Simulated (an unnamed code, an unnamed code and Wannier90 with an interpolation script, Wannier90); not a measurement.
**TiO2 (Rutile): quasiparticle bands by Wannier interpolation**

Wanted: quasiparticle gap and band widths of TiO2 (Rutile) over the whole zone.

Method: LDA, Wannier functions and G0W0, plane waves, PAW, in the unnamed code.

**What was measured.**

- Gap 3.05 eV: band gap; bulk crystal (literature experimental value) (quoted in “Hydrogen related defects in titanium dioxide at the interface to palladium”, 2021, arxiv:2112.05953).

- Gap 3.28 eV: optical bandgap after anatase to rutile transformation; spectroscopic ellipsometry; film (polycrystalline sol-gel film on Si(100), annealed at high temperature below 800 °C) (“Photocatalytic Performance of Sol-Gel Prepared TiO2 Thin Films Annealed at Various Temperatures”, 2023, pmc:10419699).

- Gap 3.03 eV: experimental band gap, quoted; bulk crystal (quoted in “Polaron-induced phonon localization and stiffening in rutile TiO2”, 2016, arxiv:1612.05679).

- Gap 3.09 ± 0.06 eV: optical gap from Tauc plot assuming indirect allowed transition; UV/vis diffuse reflectance, Kubelka-Munk and Tauc analysis; film (30 nm ALD shell on quartz particles, grown at 200 C, annealed in air at 500 C; rutile-rich with some anatase) on SiO2 (quartz particles) (“Defect-Mediated Crystallization of the Particulate TiO2 Photocatalyst Grown by Atomic Layer Deposition”, 2024, pmc:11726664).

## 1. The structure

It takes space group P4_2/mnm (No. 136, tetragonal). The conventional cell has a = 4.592 Å, b = 4.592 Å, c = 2.957 Å, α = 90.00°, β = 90.00°, γ = 90.00°. Ti has 6 O at 1.95 to 1.98 Å nearest. O has 3 Ti at 1.95 to 1.98 Å nearest. Farther neighbours and most contacts between anions are not listed.

The cell and positions come from the Crystallography Open Database and are kept as given unless a step says otherwise. The default PAW set here is soft_2. Its files were made with PBE.

## 2. LDA bands

The cheap functional maps the bands first; the places of the edges decide which points the dearer methods must see.

This step: DFT, LDA, plane waves, PAW.

File input.yaml:

```yaml
crystal:
  lattice:
    - [4.5922, 0.0, 0.0]
    - [0.0, 4.5922, 0.0]
    - [0.0, 0.0, 2.9574]
  atoms:
    - { symbol: Ti, position: [0.0, 0.0, 0.0] }
    - { symbol: Ti, position: [0.5, 0.5, 0.5] }
    - { symbol: O, position: [0.30496, 0.30496, 0.0] }
    - { symbol: O, position: [0.19504, 0.80496, 0.5] }
    - { symbol: O, position: [0.69504, 0.69504, 0.0] }
    - { symbol: O, position: [0.80496, 0.19504, 0.5] }
kpoints:
  mp_grid: { grid: [4, 4, 6] }
  band_path:
    path:
      - [[0.0, 0.0, 0.0], [0.0, 0.5, 0.0], [0.5, 0.5, 0.0], [0.0, 0.0, 0.0], [0.0, 0.0, 0.5], [0.0, 0.5, 0.5], [0.5, 0.5, 0.5], [0.0, 0.0, 0.5]]
      - [[0.0, 0.5, 0.0], [0.0, 0.5, 0.5]]
      - [[0.5, 0.5, 0.0], [0.5, 0.5, 0.5]]
    npoints: 10
hamiltonian:
  xc: lda
scf:
  occupations: { method: fermi_dirac, width: 0.02 }
  n_extra_bands: 33
output:
  eigenvalues: true
  fatbands: true
  write_density: true
  write_potential: true
  elf: true
  volumetric_format: npy
```

The run is started by

```bash
dft run input.yaml --threads 8 --pin off --max-ram 18432MiB --backend cpu --events-out ev --progress --plain --runs-dir out
```

Numbers of over 12 decimals in the logs are rounded to 6 here.

The program printed:

```text
scf.n_extra_bands = 33 over 24 filled bands (N_el = 48.0): the run solves 57 bands
Engine: dft, aarch64-unknown-linux-gnu
Pseudopotentials: kind: paw
Pseudopotential: Ti, paw, valence charge 12, recommended cutoff 420 eV (normal), Ti.paw
Pseudopotential: O, paw, valence charge 6, recommended cutoff 420 eV (normal), O.paw
Functional definition: SPW92
  exchange = slater_x
  correlation = pw_c
Crystal: 6 atoms, lattice volume = 62.367 Å³
Basis set: ecut = 420 eV, 1217 PW (Γ)
Bands: 57, of which v1, the nominal top of the filled ones, is band 24 counted from 1 (23 counted from 0)
Symmetry: 16 space group operations
Space group: P42/mnm (ITA 136), of the structure as read, at distance tolerance 4.0e-5 Å
k-points: 24 of 96
Non-local potential: Ti, projectors of the file, l = 0: 3, l = 1: 2, l = 2: 3, l = 3: 1
Non-local potential: O, projectors of the file, l = 0: 2, l = 1: 2, l = 2: 1
PAW form: soft (Blöchl's): semilocal exchange-correlation on the pseudo side does not see the compensation charge
PAW frozen core: Ti, regenerated for the run's functional, and the local potential with it (the file was generated under x = pbe(κ = 0.804, μ = 0.219515), c = pbe(β = 0.066725))
PAW frozen core: O, regenerated for the run's functional, and the local potential with it (the file was generated under x = pbe(κ = 0.804, μ = 0.219515), c = pbe(β = 0.066725))
PAW one-centre angular grid: Ti, 590 points (default); XC on 64 Gauss nodes
PAW one-centre angular grid: O, 110 points (default); XC on 64 Gauss nodes
Initial density: superposition of atomic densities (neutral atoms: chi_scale 0, normalization atom), corrected by the library's trained network
Initial wavefunctions: pseudopotential atomic-orbital guess
Functional: x = slater, c = lda
SCF iter   1: F=—  HF=-7130.407974 eV  |F-HF|=—  |Δ(HF+E_count)|=         —  Δρ=2.33e-2  dr2=3.21e-1  ethr=1.77e-3  ⟨swp⟩=5.8  Hψ=6050  notcnv=0  defer=211
preconditioner: auto → Resta (q_TF=auto, 2.612 Å⁻¹)  ε∞=2.4  [insulator: Δε(μ)=1.559 eV  Ē_g=22.150 eV  σ=0.020 eV  W_gap=1.00  n_scr=18 (ndim 8)  ℏωp=26.6 eV  f_vac=0.017  D(μ)=0.00/eV (n_scr^D=0)  ε∞_Penn≈2.4]
SCF iter   2: F=—  HF=-7130.382212 eV  |F-HF|=—  |Δ(HF+E_count)|=   2.58e-2  Δρ=1.90e-2  dr2=2.02e-1  ethr=6.69e-4  ⟨swp⟩=2.4  Hψ=1911  notcnv=0  defer=636
SCF iter   3: F=—  HF=-7130.344553 eV  |F-HF|=—  |Δ(HF+E_count)|=   3.77e-2  Δρ=3.69e-3  dr2=5.76e-3  ethr=4.20e-4  ⟨swp⟩=2.0  Hψ=1166  notcnv=0  defer=636
SCF iter   4: F=—  HF=-7130.343207 eV  |F-HF|=—  |Δ(HF+E_count)|=   1.35e-3  Δρ=8.62e-4  dr2=3.74e-4  ethr=1.20e-5  ⟨swp⟩=2.0  Hψ=1438  notcnv=0  defer=636
SCF iter   5: F=—  HF=-7130.343158 eV  |F-HF|=—  |Δ(HF+E_count)|=   4.86e-5  Δρ=4.36e-4  dr2=1.21e-4  ethr=7.79e-7  ⟨swp⟩=3.0  Hψ=1464  notcnv=0  defer=636
SCF iter   6: F=—  HF=-7130.343136 eV  |F-HF|=—  |Δ(HF+E_count)|=   2.20e-5  Δρ=8.64e-5  dr2=4.29e-6  ethr=2.51e-7  ⟨swp⟩=2.1  Hψ=904  notcnv=0  defer=636
SCF iter   7: F=—  HF=-7130.343139 eV  |F-HF|=—  |Δ(HF+E_count)|=   3.41e-6  Δρ=7.75e-6  dr2=4.22e-8  ethr=2.08e-10  ⟨swp⟩=8.8  Hψ=7515  notcnv=0
SCF iter   8: F=-7130.343139 eV  HF=-7130.343139 eV  |F-HF|=4.61e-10  |Δ(HF+E_count)|=   4.17e-9  Δρ=9.50e-7  dr2=7.72e-10  ethr=8.79e-11  ⟨swp⟩=1.0  Hψ=2335  notcnv=0
SCF 1 converged in 8 iterations: F = -7130.343139 eV  dr2 = 7.72e-10
[...]
NSCF: frozen V_eff on 93 k-points
SCF converged after 8 iterations
Free energy (F): -7130.343139 eV
Harris-Foulkes:  -7130.343139 eV  (|F-HF|=4.61e-10)
Internal energy: -7130.343139 eV  (E = F + TS)
E sigma→0 (E₀):  -7130.343139 eV
Fermi energy:    9.672583 eV
--- Per-component energies (eV) ---
  E_band       = -400.651003
  E_kinetic    = 1240.089878
  E_local      = -3088.128026  (includes V_loc(G=0)·N_el)
  E_nonlocal   = 211.627177
  E_hartree    = 1167.549020
  E_xc         = -484.969761
  E_vxc        = -618.356037  (∫ρ·V_xc dr)
  E_paw        = -2580.466389  (= ΣΔE_a)
  E_vpaw       = -480.993078  (= ΣTr[D̂ρ^β])
  E_aug_tail   = 0.010200  (compensation charges beyond the density's cutoff)
  E_ewald      = -3597.094824
  E_core_change = 1.039587  (= ΣΔE_core)
  E_smearing   = -0.000000  (= −TS)
  E_closure    = -0.000000  (closes the sum)
  Σ components = -7130.343139   (vs F -7130.343139, Δ=0.00e0)
--- Band table (eV; the first three rows and the last of 24) ---
  k-point 0: bands = [... 20 lower, 8.0788, 8.3299, 8.3299, 8.7762, 10.5875, 10.8766, 11.1341, 11.2251, ... 29 higher]
  k-point 1: bands = [... 20 lower, 7.0633, 7.7949, 7.7949, 8.6139, 10.9778, 11.1131, 11.1720, 11.5711, ... 29 higher]
  k-point 2: bands = [... 20 lower, 6.7222, 7.1934, 7.1934, 7.7645, 11.0750, 11.4536, 11.8824, 12.1688, ... 29 higher]
  k-point 23: bands = [... 20 lower, 7.4751, 7.4751, 8.1014, 8.1014, 11.3179, 11.3179, 11.9446, 11.9446, ... 29 higher]
```

Elapsed: 2.8 s, on 8 threads of Arm Neoverse V1, shared host; peak memory 0.52 GiB.

In the SCF lines HF is the Harris–Foulkes energy and dr2 the Hartree energy of the density residual, in eV; the loop may stop once dr2 is under the threshold and the program's other checks hold. Hψ counts applications of the Hamiltonian.

Numbers from this step:

| Property | Result |
| --- | --- |
| filled bands | 24 |
| gap | 1.811 eV |
| valence top at | Γ |
| conduction bottom at | Γ |
| least direct gap | 1.811 eV |

The gap is direct, at Γ.

Valence density in the ab plane at fractional z = 0.000, with atoms of Ti and O within 0.2 Å of it. It is the smooth field of the valence electrons, not physical close to the nuclei.

Ten even steps from '_' (0.0 e/Å³) to '@' (9.6 e/Å³), each cell a mean:
```
%%++..__________________::##
--::____________________..::
________________..::--..____
________________::****--____
________________::****::____
________________..::::..____
____________________________
______......________________
______--++==..______________
____..++##++..______________
____..--++--..______________
....__....________________..
##==..__________________::++
@@##..__________________--%%
```
Columns run along a (4.6 Å), rows up along b (4.6 Å). Atoms in or near the plane, at fractional coordinates: Ti at (0.00, 0.00), O at (0.30, 0.30), O at (0.70, 0.70).

ELF in the ab plane at fractional z = 0.000, with atoms of Ti and O within 0.2 Å of it. It is the smooth field of the valence electrons, not physical close to the nuclei.

Ten even steps from '_' (0.02) to '@' (0.80), each cell a mean:
```
--**==__________--==::::****
**++..________--##@@%%==--**
::..________::##@@@@@@@@==::
____________--%%@@****@@%%::
____________--%%@@****@@@@==
______........++@@@@@@@@##--
____--**##++::::++%%%%##--__
__--##@@@@@@**::..----::____
..**@@@@##%%@@++..__________
..++@@%%==##@@##..__________
__--%%@@%%@@@@**..__________
++==--%%@@@@##--________..==
++##==--++**--________..++**
__++++__....__________::**--
```
Columns run along a (4.6 Å), rows up along b (4.6 Å). Atoms in or near the plane, at fractional coordinates: Ti at (0.00, 0.00), O at (0.30, 0.30), O at (0.70, 0.70).

## 3. Overlaps and projections on 8×8×12

This step: overlaps and projections of LDA states for Wannier90, plane waves, PAW.

input.yaml, the sections that differ from step 2:

```yaml
kpoints:
  mp_grid: { grid: [4, 4, 6] }
scf:
  occupations: { method: fixed }
  n_extra_bands: 33
output:
  wannier:
    kmesh: [8, 8, 12]
    projections: [{ species: O, l: p, shell: 2 }, { species: Ti, l: d, shell: 3 }]
    minimise: false
    seedname: w
    disentanglement: { window: [2.78, 17.38], frozen_window: [2.78, 13.59] }
# crystal, hamiltonian: as in step 2
```

The program printed:

```text
[...]
Crystal: 6 atoms, lattice volume = 62.367 Å³
Basis set: ecut = 420 eV, 1217 PW (Γ)
Bands: 57, of which v1, the nominal top of the filled ones, is band 24 counted from 1 (23 counted from 0)
Symmetry: 16 space group operations
[...]
k-points: 24 of 96
[...]
--- Band table (eV; the first three rows and the last of 24) ---
  k-point 0: bands = [... 20 lower, 8.0788, 8.3299, 8.3299, 8.7762, 10.5875, 10.8766, 11.1341, 11.2251, ... 29 higher]
  k-point 1: bands = [... 20 lower, 7.0633, 7.7949, 7.7949, 8.6139, 10.9778, 11.1131, 11.1720, 11.5711, ... 29 higher]
  k-point 2: bands = [... 20 lower, 6.7222, 7.1934, 7.1934, 7.7645, 11.0750, 11.4536, 11.8824, 12.1688, ... 29 higher]
  k-point 23: bands = [... 20 lower, 7.4751, 7.4751, 8.1014, 8.1014, 11.3179, 11.3179, 11.9446, 11.9446, ... 29 higher]
[key lines of the parts left out:]
SCF converged after 8 iterations
Free energy (F): -7130.343139 eV
Fermi energy:    8.776199 eV
```

Run time: 10 s. Hardware: 8 threads; peak memory 1.3 GiB.

(Continued in part 2 of 3.)

[Paths, hosts, dates, memory and timing lines, banners, echoed tables and standing remarks are left out of the program output.]

[Logs are printed without paths, hosts, clocks, repeated set-up lines and the standing remarks that a program may print on its own settings, such as how far it seeks lower states.]

[Runs of the session that timed out or met a known fault of the program may be left out.]

[Hosts, paths, dates, database ids (printed as entryN), source tags and the programs' standing remarks are cut or masked in the printed files.]
